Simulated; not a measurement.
# The AlP/InP superlattice along [001]: levels across the interface, part 2 of 2

How do the two sides of the AlP/InP superlattice along [001] line up? Spin–orbit coupling is left out of the bands throughout.

DFT, LDA, plane-wave PAW, default files, scalar-relativistic.

So far, gap on the k-mesh (eV): step 3 (bands by layer) 0.794.

### Step 4. An end member: AlP

System of this step: AlP. Symmetry: I-4m2, No. 119, tetragonal system. Conventional cell: a = 4.144 Å, b = 4.144 Å, c = 4.927 Å, α = 90.00°, β = 90.00°, γ = 90.00°. Nearest to Al lie 4 P at 2.41 Å. P has 4 Al at 2.41 Å nearest. Farther neighbours are not listed.

The pure end member fixes one end of the scale.

input.yaml

```yaml
crystal:
  lattice:
    - [4.1443528445, 0.0, 0.0]
    - [0.0, 4.1443528445, 0.0]
    - [0.0, 0.0, 4.9272006832]
  atoms:
    - { symbol: Al, position: [0.0, 0.0, 0.0] }
    - { symbol: P, position: [0.5, 0.0, 0.25] }
    - { symbol: Al, position: [0.5, 0.5, 0.5] }
    - { symbol: P, position: [0.0, 0.5, 0.75] }
kpoints:
  mp_grid: { grid: [8, 8, 6] }
scf:
  occupations: { method: fermi_dirac, width: 0.02 }
  n_extra_bands: 8
hamiltonian:
  xc: lda
  pseudopotentials: { kind: paw }
output:
  forces: true
  stress: true
  write_potential: true
  volumetric_format: []
  dos:
    projected: true
    de: 0.05
    e_range: [-30, 12]
    nscf_kmesh: { grid: [12, 12, 10] }
```

The run is started by

```sh
$ dft run input.yaml --threads 3 --pin off --max-ram 8192MiB --backend cpu --events-out ev --progress --plain --runs-dir out
```

The job ended after 8 s (3 threads of Intel Xeon at 2.80GHz (Skylake/Cascade Lake), shared host; peak memory 0.43 GiB; 20 s of CPU time).

This step gave:

```yaml
free_energy: -2479.7456 eV
fermi_energy: 5.288 eV
symmetry_operations: 16
pressure: -5.289 GPa
gap_on_the_k_mesh: 0.6587 eV
share_of_occupied_states_in_no_projected_shell: 0.0072 of the occupied states in the window
```

From the valence-band maximum. Table of planar mean, electrostatic potential by z:

```tsv
z (Å)	planar mean, electrostatic potential (eV)
0.00	-0.969
0.14	-1.06
0.27	-1.32
0.55	-2.41
0.68	-3.20
0.82	-3.99
0.96	-4.66
1.09	-5.12
1.37	-5.12
1.51	-4.66
1.64	-3.99
1.78	-3.20
1.92	-2.41
2.19	-1.32
2.33	-1.06
2.46	-0.969
2.60	-1.06
2.87	-1.76
3.01	-2.41
3.15	-3.20
3.28	-3.99
3.42	-4.66
3.70	-5.28
3.83	-5.12
3.97	-4.66
4.11	-3.99
4.24	-3.20
4.52	-1.76
4.65	-1.32
4.79	-1.06
```

The spectra weight each projected shell by its atomic cross section (Dirac–Hartree–Slater) and angular factor, for linear light with the analyser at 54.7° from the polarisation. Broadening, on top of any smearing of the DOS itself: a Gaussian of 0.2 eV and a Lorentzian of 0.2 eV plus 0.03 times the binding energy (full widths), Fermi edge at 77 K. Curves are cut 10 eV under the photon energy, above any shell that the free atom's threshold puts out of reach, or at the lower edge of the window: 11.2 eV at 21.2 eV, 13.2 eV at 150 eV, 13.2 eV at 600 eV, 13.2 eV at 1486.7 eV and 13.2 eV at 5950 eV. Dipole terms alone, which is rough above 3 keV; no background, satellites or final-state effects.

Share of each shell in the spectrum's area (%), by photon energy:

```tsv
shell	21.2 eV	150 eV	600 eV	1486.7 eV	5950 eV
Al 3s	6.8	7.4	11.6	15.2	18.3
Al 3p	6.3	9.5	5.8	3.4	1.1
P 3s	5.1	21.9	35.7	50.4	68.7
P 3p	81.8	61.3	46.8	31.0	11.9
```

### Step 5. An end member: InP

System of this step: InP. It takes space group I-4m2 (No. 119, tetragonal). Conventional cell: a = 4.144 Å, b = 4.144 Å, c = 5.783 Å, α = 90.00°, β = 90.00°, γ = 90.00°. Nearest to In lie 4 P at 2.53 Å. Nearest to P lie 4 In at 2.53 Å. Farther neighbours are not listed.

input.yaml, the sections that differ from step 4:

```yaml
crystal:
  lattice:
    - [4.1443528445, 0.0, 0.0]
    - [0.0, 4.1443528445, 0.0]
    - [0.0, 0.0, 5.7829545283]
  atoms:
    - { symbol: In, position: [0.0, 0.0, 0.0] }
    - { symbol: P, position: [0.5, 0.0, 0.25] }
    - { symbol: In, position: [0.5, 0.5, 0.5] }
    - { symbol: P, position: [0.0, 0.5, 0.75] }
output:
  forces: true
  stress: true
  write_potential: true
  volumetric_format: []
  dos:
    projected: true
    de: 0.05
    e_range: [-30, 12]
    nscf_kmesh: { grid: [12, 12, 8] }
# kpoints, scf, hamiltonian: as in step 4
```

Elapsed: 13 s, on 3 threads; peak memory 0.48 GiB; 33 s of CPU time.

This step gave:

| Quantity | Value |
| --- | --- |
| free energy | -12367.1027 eV |
| Fermi energy | 7.212 eV |
| pressure | -0.2961 GPa |
| gap on the k-mesh | 0.5121 eV |
| share of occupied states in no projected shell | 0.0022 of the occupied states in the window |

The DOS has structure finer than the step of the table below, so its rows give means over 1 eV, whole bins alone (the curve runs from -15.9 to 5.08 eV). Peaks (eV: height): total -14.4: 27.4, -14.1: 80.7; P 3p -5.7: 3.24, -2.1: 2.46, 2.6: 1.10, 4.2: 1.24; In 5p -9.2: 0.905, -2.1: 0.984, 2.6: 1.33, 4.2: 2.33; P 3s -14.4: 1.41, -9.2: 2.04, 2.6: 0.591; In 5s -9.9: 0.359, -5.7: 2.95, 2.6: 1.04.

DOS against E, zero at the valence-band maximum; means over each step; values in states/eV/cell:

```tsv
E (eV)	total	P 3p	In 5p	P 3s	In 5s	In 4d
-15	0.242	3.2e-4	0.00247	0.0125	3.8e-4	0.227
-14	19.8	0.124	0.0384	0.172	0.00851	19.4
-13	0	0	0	0	0	0
-12	0.0382	4.3e-4	0.00258	0.0201	0.0147	2.7e-4
-11	0.759	0.0241	0.145	0.373	0.192	0.0219
-10	2.15	0.0595	0.512	1.17	0.282	0.114
-9	1.06	0.0110	0.286	0.649	0.0413	0.0666
-8	0	0	0	0	0	0
-7	0	0	0	0	0	0
-6	1.76	0.814	0.135	0.0575	0.732	0.00750
-5	1.32	0.605	0.124	0.127	0.441	0.0131
-4	0.573	0.278	0.0649	0.0802	0.140	0.00815
-3	2.54	1.52	0.795	0.0714	0.123	0.0213
-2	3.31	2.24	0.870	0.0542	0.0917	0.0327
-1	2.27	1.73	0.452	0.0174	0.0295	0.0312
0	0.229	0.195	0.0271	7.5e-4	0.00119	0.00424
1	0.0388	0.00801	0.00563	0.0104	0.0136	1.3e-4
2	1.89	0.375	0.592	0.330	0.436	0.00638
3	2.80	0.756	0.789	0.312	0.614	0.00858
4	2.95	0.735	1.33	0.118	0.308	0.00721
```

Simulated valence spectra by photon energy, shown to 13 eV, since a deeper line would dwarf them at some energies; the 100 % can be that line's tail at the edge; this run's widths, added to any smearing of the DOS itself: Gaussian 0.6 eV, Lorentzian 0.2 eV plus 0.03 an eV of depth. Intensity against binding energy, zero at the valence-band maximum; values in % of the maximum within 13 eV:

```tsv
binding energy (eV)	21.2 eV	60 eV	100 eV	1486.7 eV	5950 eV
-1.0	1.75	0.768	2.38	0.870	1.18
-0.5	3.19	0.982	3.98	1.12	1.56
0.0	11.0	2.02	12.8	2.29	3.10
0.5	35.4	5.01	39.2	5.81	8.16
1.0	72.2	9.09	76.6	11.1	17.0
1.5	94.8	11.2	97.3	14.6	24.6
2.0	99.9	11.3	99.6	15.8	29.2
2.5	90.8	10.1	88.3	15.0	29.9
3.0	72.9	8.32	70.3	13.1	28.0
3.5	41.5	5.57	42.5	9.15	20.6
4.0	19.6	3.97	25.5	6.98	17.6
4.5	19.4	4.37	28.2	8.31	23.2
5.0	27.7	5.66	40.2	11.8	36.5
5.5	42.1	7.56	60.1	17.3	58.9
6.0	26.9	5.61	39.2	11.9	39.6
6.5	6.79	3.20	11.5	4.85	11.6
7.0	2.91	3.05	6.57	3.87	6.72
7.5	2.17	3.44	6.19	4.23	6.55
8.0	2.34	4.17	7.48	5.30	8.18
8.5	4.16	5.80	12.6	8.28	14.1
9.0	12.8	11.0	33.8	19.4	38.3
9.5	24.2	17.8	62.1	34.2	72.1
10.0	21.8	17.7	58.0	33.0	70.1
10.5	14.2	15.8	42.1	26.2	52.7
11.0	7.85	16.3	32.0	22.9	40.6
11.5	-	19.9	26.9	23.3	32.9
12.0	-	28.5	28.9	29.8	33.3
12.5	-	48.0	44.2	48.5	49.8
```

From the valence-band maximum. The planar mean, electrostatic potential by z:

```tsv
z (Å)	planar mean, electrostatic potential (eV)
0.00	-4.56
0.29	-4.08
0.58	-2.86
0.87	-2.59
1.01	-3.22
1.30	-4.62
1.59	-4.62
1.88	-3.22
2.17	-2.47
2.46	-3.51
2.75	-4.44
2.89	-4.56
3.18	-4.08
3.47	-2.86
3.76	-2.59
4.05	-4.03
4.34	-4.83
4.63	-4.03
4.77	-3.22
5.06	-2.47
5.35	-3.51
5.64	-4.44
```

Recipe: projected DOS times atomic cross section and asymmetry factor (unpolarised light, 54.7° from the beam), occupied states only, Fermi edge at 20 K, a Lorentzian width of 0.2 eV growing by 0.03 eV per eV of binding energy, and a resolution of 0.6 eV. Curves are cut 10 eV under the photon energy, above any shell that the free atom's threshold puts out of reach, or at the lower edge of the window: 11.2 eV at 21.2 eV, 15.9 eV at 60 eV, 15.9 eV at 100 eV, 15.9 eV at 1486.7 eV and 15.9 eV at 5950 eV. Matrix elements of the solid and inelastic losses aren't modelled, nor non-dipole terms, which matter above 3 keV.

How the area divides among the shells (%):

```tsv
shell	21.2 eV	60 eV	100 eV	1486.7 eV	5950 eV
In 5s	0.4	0.1	1.5	1.6	7.5
In 5p	28.1	0.1	0.7	1.2	3.8
In 4d	0.0	96.8	70.2	92.3	80.8
P 3s	4.3	0.8	7.2	3.1	6.8
P 3p	67.2	2.1	20.4	1.8	1.1
```

### Step 6. Results

| Quantity | Value |
| --- | --- |
| valence top of InP above that of AlP | +0.14 eV (mean potential over one period in the middle of each side, tied to the strained bulks) |
| gaps of the strained bulks | AlP 0.66 eV, InP 0.51 eV |

The valence top of InP above that of AlP comes to +0.14 eV. Step by step: the mean potential in the middle of the AlP side and of the InP side, each less its bulk's mean potential counted from that bulk's valence top, puts the two valence tops at -0.01 and +0.12 eV on the superlattice's scale. A full set of core levels wasn't obtained in this session. At 21.2 eV the valence spectrum has its highest listed peaks within 10.8 eV at 1.9 eV (P 3p) and 5.5 eV (P 3p). At 1486.7 eV the valence spectrum has its highest listed peaks within 13 eV at 5.5 eV (mixed, In 5s leading) and 9.7 eV (P 3s), and the deeper In 4d line at 14.1 eV is higher still (without the spin–orbit splitting that a measurement shows). The shell named is the one with most of the intensity, cross sections included, not always the one with most states there. In the main run, from 1486.7 eV towards hard X-rays the P 3s share grows by 15 points, as its cross section falls more slowly with photon energy than those of the shells it gains on. Semilocal functionals put filled localised shells such as In 4d too near the top of the filled states. Spin–orbit coupling is left out, which matters for the heavy atoms here. The offset carries the semilocal error of both valence tops and lacks spin–orbit coupling, and each side is only a few planes thick. Semilocal gaps are too small as a rule.

[Logs are printed without paths, hosts, clocks, repeated set-up lines and the standing remarks that a program may print on its own settings, such as how far it seeks lower states.]

[Hosts, paths, dates, database ids (printed as entryN), source tags and the programs' standing remarks are cut or masked in the printed files.]

[Maps of the electrostatic potential energy from the program leave out the sawtooth potential of an applied field or a dipole correction, so their vacuum need not be flat; work functions include it.]
